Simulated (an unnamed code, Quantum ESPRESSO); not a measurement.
# Quantum ESPRESSO and the unnamed code on the carriers of SrO, part 2 of 5

Wanted: the same band-edge quantities of SrO from two programs at one cell.

Quantum ESPRESSO 7.5 and the unnamed code; DFT LDA, scalar-relativistic, plane waves, PseudoDojo norm-conserving pseudopotentials.

So far. Step 2 (Ground state, Quantum ESPRESSO): At this level the gap is 2.65 eV on the k-mesh of the self-consistent run, which can miss the band edges.

### Step 3. Bands over the whole zone, Quantum ESPRESSO

Transport needs the bands over the whole zone. They are solved at fixed density on 18×18×12 points, with empty bands.

The input, nscf.in:

```
 &control
  verbosity = 'high'
    calculation='nscf',
    prefix='x',
    outdir='./tmp',
    pseudo_dir='./pseudo',
 /
 &system
  nbnd = 26
    ibrav=0,
    nat=4,
    ntyp=2,
    ecutwfc=84.0,
    occupations='fixed',
 /
 &electrons
  diago_full_acc = .true.
  diago_thr_init = 1.0d-9
    conv_thr=1.0d-12,
    mixing_beta=0.7,
    electron_maxstep=100,
 /
ATOMIC_SPECIES
 Sr     87.6200  Sr.upf
 O      15.9990  O.upf
CELL_PARAMETERS angstrom
     4.186757247    0.000000000    0.000000000
    -2.093378623    3.625838136    0.000000000
     0.000000000    0.000000000    5.046337504
ATOMIC_POSITIONS crystal
 Sr     0.333333333   0.666666667   0.937500000
 Sr     0.666666667   0.333333333   0.437500000
 O      0.333333333   0.666666667   0.437500000
 O      0.666666667   0.333333333   0.937500000
K_POINTS automatic
 18 18 12 0 0 0
```

The run is started by

```sh
$ OMP_NUM_THREADS=1 mpirun -n 4 pw.x -nk 4 -in nscf.in > nscf.out
```

Log:

```text
[banner, memory and clock lines left out]
Program PWSCF v.7.5

     Atomic positions and unit cell read from directory:
     ./tmp/x.save/

     Message from routine setup:
     using ibrav=0 with symmetry is DISCOURAGED, use correct ibrav instead

     G-vector sticks info

     bravais-lattice index     =            0
     lattice parameter (alat)  =       7.9118  a.u.
     unit-cell volume          =     516.9626 (a.u.)^3
     number of atoms/cell      =            4
     number of atomic types    =            2
     number of electrons       =        32.00
     number of Kohn-Sham states=           26
     kinetic-energy cutoff     =      84.0000  Ry
     charge density cutoff     =     336.0000  Ry
     Exchange-correlation= SLA  PW   NOGX NOGC
                           (   1   4   0   0   0   0   0)

     celldm(1)=   7.911825  celldm(2)=   0.000000  celldm(3)=   0.000000
     celldm(4)=   0.000000  celldm(5)=   0.000000  celldm(6)=   0.000000

     crystal axes: (cart. coord. in units of alat)
               a(1) = (   1.000000   0.000000   0.000000 )
               a(2) = (  -0.500000   0.866025   0.000000 )
               a(3) = (   0.000000   0.000000   1.205309 )

     reciprocal axes: (cart. coord. in units 2 pi/alat)
               b(1) = (  1.000000  0.577350 -0.000000 )
               b(2) = (  0.000000  1.154701  0.000000 )
               b(3) = (  0.000000 -0.000000  0.829663 )

     PseudoPot. # 1 for Sr read from file:
     ./pseudo/Sr.upf
     Pseudo is Norm-conserving + core correction, Zval = 10.0
     Using radial grid of 1812 points,  6 beta functions with:
                l(1) =   0
                l(2) =   0
                l(3) =   1
                l(4) =   1
                l(5) =   2
                l(6) =   2

     PseudoPot. # 2 for O  read from file:
     ./pseudo/O.upf
     Pseudo is Norm-conserving + core correction, Zval =  6.0
     Using radial grid of  926 points,  5 beta functions with:
                l(1) =   0
                l(2) =   0
                l(3) =   1
                l(4) =   1
                l(5) =   2

     atomic species   valence    mass     pseudopotential
     Sr               10.00    87.62000     Sr( 1.00)
     O                 6.00    15.99900     O ( 1.00)

     12 Sym. Ops. (no inversion) found ( 6 have fractional translation)

   Cartesian axes

     site n.     atom                  positions (alat units)
         1        Sr     tau(   1) = (  -0.0000000   0.5773503   1.1299775  )
         2        Sr     tau(   2) = (   0.5000000   0.2886751   0.5273228  )
         3        O      tau(   3) = (  -0.0000000   0.5773503   0.5273228  )
         4        O      tau(   4) = (   0.5000000   0.2886751   1.1299775  )

   Crystallographic axes

     site n.     atom                  positions (cryst. coord.)
         1        Sr     tau(   1) = (  0.3333333  0.6666667  0.9375000  )
         2        Sr     tau(   2) = (  0.6666667  0.3333333  0.4375000  )
         3        O      tau(   3) = (  0.3333333  0.6666667  0.4375000  )
         4        O      tau(   4) = (  0.6666667  0.3333333  0.9375000  )

     number of k points=   259
                       cart. coord. in units 2pi/alat
        k(    1) = (   0.0000000   0.0000000   0.0000000), wk =   0.0005144
        k(    2) = (   0.0000000   0.0000000   0.0691385), wk =   0.0010288
        k(    3) = (   0.0000000   0.0000000   0.1382771), wk =   0.0010288
        k(    4) = (   0.0000000   0.0000000   0.2074156), wk =   0.0010288
        k(    5) = (   0.0000000   0.0000000   0.2765542), wk =   0.0010288
        k(    6) = (   0.0000000   0.0000000   0.3456927), wk =   0.0010288
        [...]

                       cryst. coord.
        k(    1) = (   0.0000000   0.0000000   0.0000000), wk =   0.0005144
        k(    2) = (   0.0000000   0.0000000   0.0833333), wk =   0.0010288
        k(    3) = (   0.0000000   0.0000000   0.1666667), wk =   0.0010288
        k(    4) = (   0.0000000   0.0000000   0.2500000), wk =   0.0010288
        k(    5) = (   0.0000000   0.0000000   0.3333333), wk =   0.0010288
        k(    6) = (   0.0000000   0.0000000   0.4166667), wk =   0.0010288
        [...]

     Dense  grid:    53707 G-vectors     FFT dimensions: (  48,  48,  60)

     The potential is recalculated from file :
     ./tmp/x.save/charge-density

     Starting wfcs are   18 randomized atomic wfcs +    8 random wfcs

     Band Structure Calculation
     Davidson diagonalization with overlap

     Computing kpt #:     1  of    65 on this pool

     Computing kpt #:     2  of    65 on this pool

     Computing kpt #:     3  of    65 on this pool

     Computing kpt #:     4  of    65 on this pool

     Computing kpt #:     5  of    65 on this pool

     Computing kpt #:     6  of    65 on this pool

     Computing kpt #:     7  of    65 on this pool

     Computing kpt #:     8  of    65 on this pool

     Computing kpt #:     9  of    65 on this pool

     Computing kpt #:    10  of    65 on this pool

     Computing kpt #:    11  of    65 on this pool

     Computing kpt #:    12  of    65 on this pool

     Computing kpt #:    13  of    65 on this pool

     Computing kpt #:    14  of    65 on this pool

     Computing kpt #:    15  of    65 on this pool

     Computing kpt #:    16  of    65 on this pool

[...]
Computing kpt #:    58  of    65 on this pool

     Computing kpt #:    59  of    65 on this pool

     Computing kpt #:    60  of    65 on this pool

     Computing kpt #:    61  of    65 on this pool

     Computing kpt #:    62  of    65 on this pool

     Computing kpt #:    63  of    65 on this pool

     Computing kpt #:    64  of    65 on this pool

     Computing kpt #:    65  of    65 on this pool

     ethr =  1.00E-09,  avg # of iterations = 34.7

     End of band structure calculation

          k = 0.0000 0.0000 0.0000 (  6723 PWs)   bands (ev):

   -25.6753 -25.4517  -8.5013  -8.4701  -8.3912  -7.8775  -7.8775  -7.5040
    -7.5040  -7.2777   5.0811   5.0811   5.3268   5.3268   6.0503   6.2436
     8.8978  12.4355  12.4355  13.6482  14.5863  15.1482  15.1482  15.3157
    15.3564  15.3564

          k = 0.0000 0.0000 0.0691 (  6735 PWs)   bands (ev):

   -25.6715 -25.4555  -8.7426  -8.5487  -8.1135  -7.8711  -7.8711  -7.5103
    -7.5103  -7.1971   5.0752   5.0752   5.3138   5.3138   5.9770   6.1205
     8.9795  12.5143  12.5143  13.3844  14.7388  15.1706  15.1706  15.3184
    15.3184  15.5683

          k = 0.0000 0.0000 0.1383 (  6718 PWs)   bands (ev):

   -25.6602 -25.4665  -8.9821  -8.7283  -7.8525  -7.8525  -7.7688  -7.5289
    -7.5289  -7.0161   5.0604   5.0604   5.2774   5.2774   5.7780   5.8174
     9.1885  12.7422  12.7422  12.8422  15.1604  15.2174  15.2174  15.2404
    15.2404  16.0765

          k = 0.0000 0.0000 0.2074 (  6730 PWs)   bands (ev):

   -25.6423 -25.4841  -9.1646  -8.9295  -7.8228  -7.8228  -7.5585  -7.5585
    -7.4262  -6.8264   5.0442   5.0442   5.2247   5.2247   5.4600   5.5066
     9.4718  12.2446  13.0938  13.0938  15.0728  15.0728  15.3672  15.3672
    15.7567  16.6067

     [... levels at further points cut ...]
          k = 0.3333 0.5774-0.4148 (  6690 PWs)   bands (ev):

   -25.5328 -25.5328 -10.1582 -10.1582  -7.9157  -7.9157  -7.3323  -7.3323
    -5.9522  -5.9522   4.5222   4.5222   5.3140   5.3140   5.9037   5.9037
    10.5589  10.5589  14.0051  14.0051  14.4058  14.4058  15.9755  15.9755
    17.1719  17.1719

     highest occupied, lowest unoccupied level (ev):     6.2436    8.8978

     XML data file, pseudopotentials, collected wavefunctions
```

Hardware: 4 MPI ranks of Arm Neoverse V2, shared host.

This step gave:

| Property | Result |
| --- | --- |
| gap on the band mesh | 2.654 eV |

### Step 4. Effective masses, Quantum ESPRESSO

Central differences along 13 directions give the curvature at each extremum. Two step lengths are used, which the caption names.

bands.in, as its differences from nscf.in of step 3:

```diff
@@ -2,3 +2,3 @@
   verbosity = 'high'
-    calculation='nscf',
+    calculation='bands',
     prefix='x',
@@ -34,3 +34,12 @@
  O      0.666666667   0.333333333   0.937500000
-K_POINTS automatic
- 18 18 12 0 0 0
+K_POINTS crystal
+ 212
+   0.000000000  0.000000000  0.000000000 1
+   0.005330745 -0.002665372  0.000000000 1
+   0.000000000  0.004616560  0.000000000 1
+   0.000000000  0.000000000  0.006425196 1
+   0.003769406  0.001379698  0.000000000 1
+   0.003769406 -0.005149104  0.000000000 1
+   0.003769406 -0.001884703  0.004543300 1
+   0.003769406 -0.001884703 -0.004543300 1
+      [... 204 more points cut here ...]
```

The run is started by

```sh
$ OMP_NUM_THREADS=1 mpirun -n 4 pw.x -nk 4 -in bands.in > bands.out
```

Log:

```text
[banner, memory and clock lines left out]
Program PWSCF v.7.5

     Atomic positions and unit cell read from directory:
     ./tmp/x.save/

     Message from routine setup:
     using ibrav=0 with symmetry is DISCOURAGED, use correct ibrav instead

     G-vector sticks info

     bravais-lattice index     =            0
     lattice parameter (alat)  =       7.9118  a.u.
     unit-cell volume          =     516.9626 (a.u.)^3
     number of atoms/cell      =            4
     number of atomic types    =            2
     number of electrons       =        32.00
     number of Kohn-Sham states=           26
     kinetic-energy cutoff     =      84.0000  Ry
     charge density cutoff     =     336.0000  Ry
     Exchange-correlation= SLA  PW   NOGX NOGC
                           (   1   4   0   0   0   0   0)

     celldm(1)=   7.911825  celldm(2)=   0.000000  celldm(3)=   0.000000
     celldm(4)=   0.000000  celldm(5)=   0.000000  celldm(6)=   0.000000

     crystal axes: (cart. coord. in units of alat)
               a(1) = (   1.000000   0.000000   0.000000 )
               a(2) = (  -0.500000   0.866025   0.000000 )
               a(3) = (   0.000000   0.000000   1.205309 )

     reciprocal axes: (cart. coord. in units 2 pi/alat)
               b(1) = (  1.000000  0.577350 -0.000000 )
               b(2) = (  0.000000  1.154701  0.000000 )
               b(3) = (  0.000000 -0.000000  0.829663 )

     PseudoPot. # 1 for Sr read from file:
     ./pseudo/Sr.upf
     Pseudo is Norm-conserving + core correction, Zval = 10.0
     Using radial grid of 1812 points,  6 beta functions with:
                l(1) =   0
                l(2) =   0
                l(3) =   1
                l(4) =   1
                l(5) =   2
                l(6) =   2

     PseudoPot. # 2 for O  read from file:
     ./pseudo/O.upf
     Pseudo is Norm-conserving + core correction, Zval =  6.0
     Using radial grid of  926 points,  5 beta functions with:
                l(1) =   0
                l(2) =   0
                l(3) =   1
                l(4) =   1
                l(5) =   2

     atomic species   valence    mass     pseudopotential
     Sr               10.00    87.62000     Sr( 1.00)
     O                 6.00    15.99900     O ( 1.00)

     12 Sym. Ops. (no inversion) found ( 6 have fractional translation)

   Cartesian axes

     site n.     atom                  positions (alat units)
         1        Sr     tau(   1) = (  -0.0000000   0.5773503   1.1299775  )
         2        Sr     tau(   2) = (   0.5000000   0.2886751   0.5273228  )
         3        O      tau(   3) = (  -0.0000000   0.5773503   0.5273228  )
         4        O      tau(   4) = (   0.5000000   0.2886751   1.1299775  )

   Crystallographic axes

     site n.     atom                  positions (cryst. coord.)
         1        Sr     tau(   1) = (  0.3333333  0.6666667  0.9375000  )
         2        Sr     tau(   2) = (  0.6666667  0.3333333  0.4375000  )
         3        O      tau(   3) = (  0.3333333  0.6666667  0.4375000  )
         4        O      tau(   4) = (  0.6666667  0.3333333  0.9375000  )

     number of k points=   212
                       cart. coord. in units 2pi/alat
        k(    1) = (   0.0000000   0.0000000   0.0000000), wk =   0.0094340
        k(    2) = (   0.0053307   0.0000000   0.0000000), wk =   0.0094340
        k(    3) = (   0.0000000   0.0053307   0.0000000), wk =   0.0094340
        k(    4) = (   0.0000000   0.0000000   0.0053307), wk =   0.0094340
        k(    5) = (   0.0037694   0.0037694   0.0000000), wk =   0.0094340
        k(    6) = (   0.0037694  -0.0037694   0.0000000), wk =   0.0094340
        [...]

                       cryst. coord.
        k(    1) = (   0.0000000   0.0000000   0.0000000), wk =   0.0094340
        k(    2) = (   0.0053307  -0.0026654   0.0000000), wk =   0.0094340
        k(    3) = (   0.0000000   0.0046166   0.0000000), wk =   0.0094340
        k(    4) = (   0.0000000   0.0000000   0.0064252), wk =   0.0094340
        k(    5) = (   0.0037694   0.0013797   0.0000000), wk =   0.0094340
        k(    6) = (   0.0037694  -0.0051491   0.0000000), wk =   0.0094340
        [...]

     Dense  grid:    53707 G-vectors     FFT dimensions: (  48,  48,  60)

     The potential is recalculated from file :
     ./tmp/x.save/charge-density

     Starting wfcs are   18 randomized atomic wfcs +    8 random wfcs

     Band Structure Calculation
     Davidson diagonalization with overlap

     Computing kpt #:     1  of    53 on this pool

     Computing kpt #:     2  of    53 on this pool

     Computing kpt #:     3  of    53 on this pool

     Computing kpt #:     4  of    53 on this pool

     Computing kpt #:     5  of    53 on this pool

     Computing kpt #:     6  of    53 on this pool

     Computing kpt #:     7  of    53 on this pool

     Computing kpt #:     8  of    53 on this pool

     Computing kpt #:     9  of    53 on this pool

     Computing kpt #:    10  of    53 on this pool

     Computing kpt #:    11  of    53 on this pool

     Computing kpt #:    12  of    53 on this pool

     Computing kpt #:    13  of    53 on this pool

     Computing kpt #:    14  of    53 on this pool

     Computing kpt #:    15  of    53 on this pool

     Computing kpt #:    16  of    53 on this pool

[...]
Computing kpt #:    46  of    53 on this pool

     Computing kpt #:    47  of    53 on this pool

     Computing kpt #:    48  of    53 on this pool

     Computing kpt #:    49  of    53 on this pool

     Computing kpt #:    50  of    53 on this pool

     Computing kpt #:    51  of    53 on this pool

     Computing kpt #:    52  of    53 on this pool

     Computing kpt #:    53  of    53 on this pool

     ethr =  1.00E-09,  avg # of iterations = 35.3

     End of band structure calculation

          k = 0.0000 0.0000 0.0000 (  6723 PWs)   bands (ev):

   -25.6753 -25.4517  -8.5013  -8.4701  -8.3912  -7.8775  -7.8775  -7.5040
    -7.5040  -7.2777   5.0811   5.0811   5.3268   5.3268   6.0503   6.2436
     8.8978  12.4355  12.4355  13.6482  14.5863  15.1482  15.1482  15.3157
    15.3564  15.3564

          k = 0.0053 0.0000 0.0000 (  6723 PWs)   bands (ev):

   -25.6753 -25.4517  -8.5022  -8.4706  -8.3912  -7.8775  -7.8767  -7.5040
    -7.5034  -7.2778   5.0810   5.0813   5.3268   5.3269   6.0502   6.2436
     8.8984  12.4351  12.4354  13.6487  14.5862  15.1476  15.1481  15.2783
    15.3570  15.3946

          k = 0.0000 0.0053 0.0000 (  6723 PWs)   bands (ev):

   -25.6753 -25.4517  -8.5022  -8.4706  -8.3912  -7.8775  -7.8767  -7.5040
    -7.5034  -7.2778   5.0810   5.0813   5.3268   5.3269   6.0502   6.2436
     8.8984  12.4351  12.4354  13.6487  14.5862  15.1476  15.1481  15.2783
    15.3570  15.3946

          k = 0.0000 0.0000 0.0053 (  6723 PWs)   bands (ev):

   -25.6753 -25.4517  -8.5063  -8.4706  -8.3861  -7.8775  -7.8775  -7.5040
    -7.5040  -7.2772   5.0811   5.0811   5.3267   5.3267   6.0498   6.2429
     8.8983  12.4359  12.4359  13.6464  14.5872  15.1484  15.1484  15.3174
    15.3561  15.3561

     [... levels at further points cut ...]
          k = 0.3641 0.5466-0.0308 (  6718 PWs)   bands (ev):

   -25.5442 -25.5272  -9.7299  -9.7108  -8.2231  -7.8548  -7.7709  -7.5794
    -6.2670  -6.2285   5.2332   5.2450   5.9192   5.9204   5.9295   6.1934
     9.8520   9.8754  13.5741  13.7385  14.0930  14.6079  14.9543  15.9123
    16.2921  17.3464

     XML data file, pseudopotentials, collected wavefunctions
```

Numbers from this step:

```yaml
gap: 2.654 eV
least_direct_gap_at_the_extrema: 2.654 eV
```

Principal masses from central differences at 0.008 and 0.03 1/Å; none where several bands meet, where no mass tensor could be fitted or where the gap at the point is too small for a parabola; 0.04 and 0.08 1/Å away from Γ, extrapolated to zero step, since the plane-wave count jumps with k. Band extrema:

```
      band  point      k1      k2  k3  valleys in the zone  degeneracy  E - E_VBM (eV)  direct gap there (eV)  m1 (m_e)  m2 (m_e)  m3 (m_e)  DOS mass of one valley (m_e)  conductivity mass (m_e)  non-parabolicity (1/eV)
conduction      Γ       0       0   0                    1           1           2.654                  2.654     0.356     0.356     0.477                         0.393                    0.389                        -
conduction      K  0.3333  0.3333   0                    2           1            3.57                  3.606     0.551     0.686     0.686                         0.638                    0.634                        -
   valence      Γ       0       0   0                    1           1               0                  2.654     0.315      3.92      3.92                          1.69                    0.815                        -
   valence      K  0.3333  0.3333   0                    2           1         -0.0361                  3.606       1.6       1.6      1.81                          1.67                     1.67                        -
```

Cartesian directions of the cell. Directional masses, by row:

```
      band  point  branch from the edge  offset from the edge (eV)  m along 100 (m_e)  m along 010 (m_e)  m along 001 (m_e)  m along 110 (m_e)  m along 101 (m_e)  m along 011 (m_e)  m along 111 (m_e)
conduction      Γ                     1                          0              0.356              0.356              0.477              0.356              0.408              0.408              0.389
conduction      K                     1                          0              0.686              0.686              0.551              0.686              0.611              0.611              0.634
conduction      K                     2                     0.0295              0.583              0.583               1.56              0.583              0.849              0.849              0.737
   valence      Γ                     1                          0               3.91               3.91              0.315               3.91              0.584              0.584              0.817
   valence      K                     1                          0                1.6                1.6               1.81                1.6                1.7                1.7               1.67
```

The refined gap is 2.654 eV, within a few meV of the value on the ground-state mesh.

(Part 2 of 5 ends here.)

[Launcher and loader lines and one remark on files are left out of these logs.]

[Logs are printed without paths, hosts, clocks, repeated set-up lines and the standing remarks that a program may print on its own settings, such as how far it seeks lower states.]

[Hosts, paths, dates, database ids (printed as entryN), source tags and the programs' standing remarks are cut or masked in the printed files.]
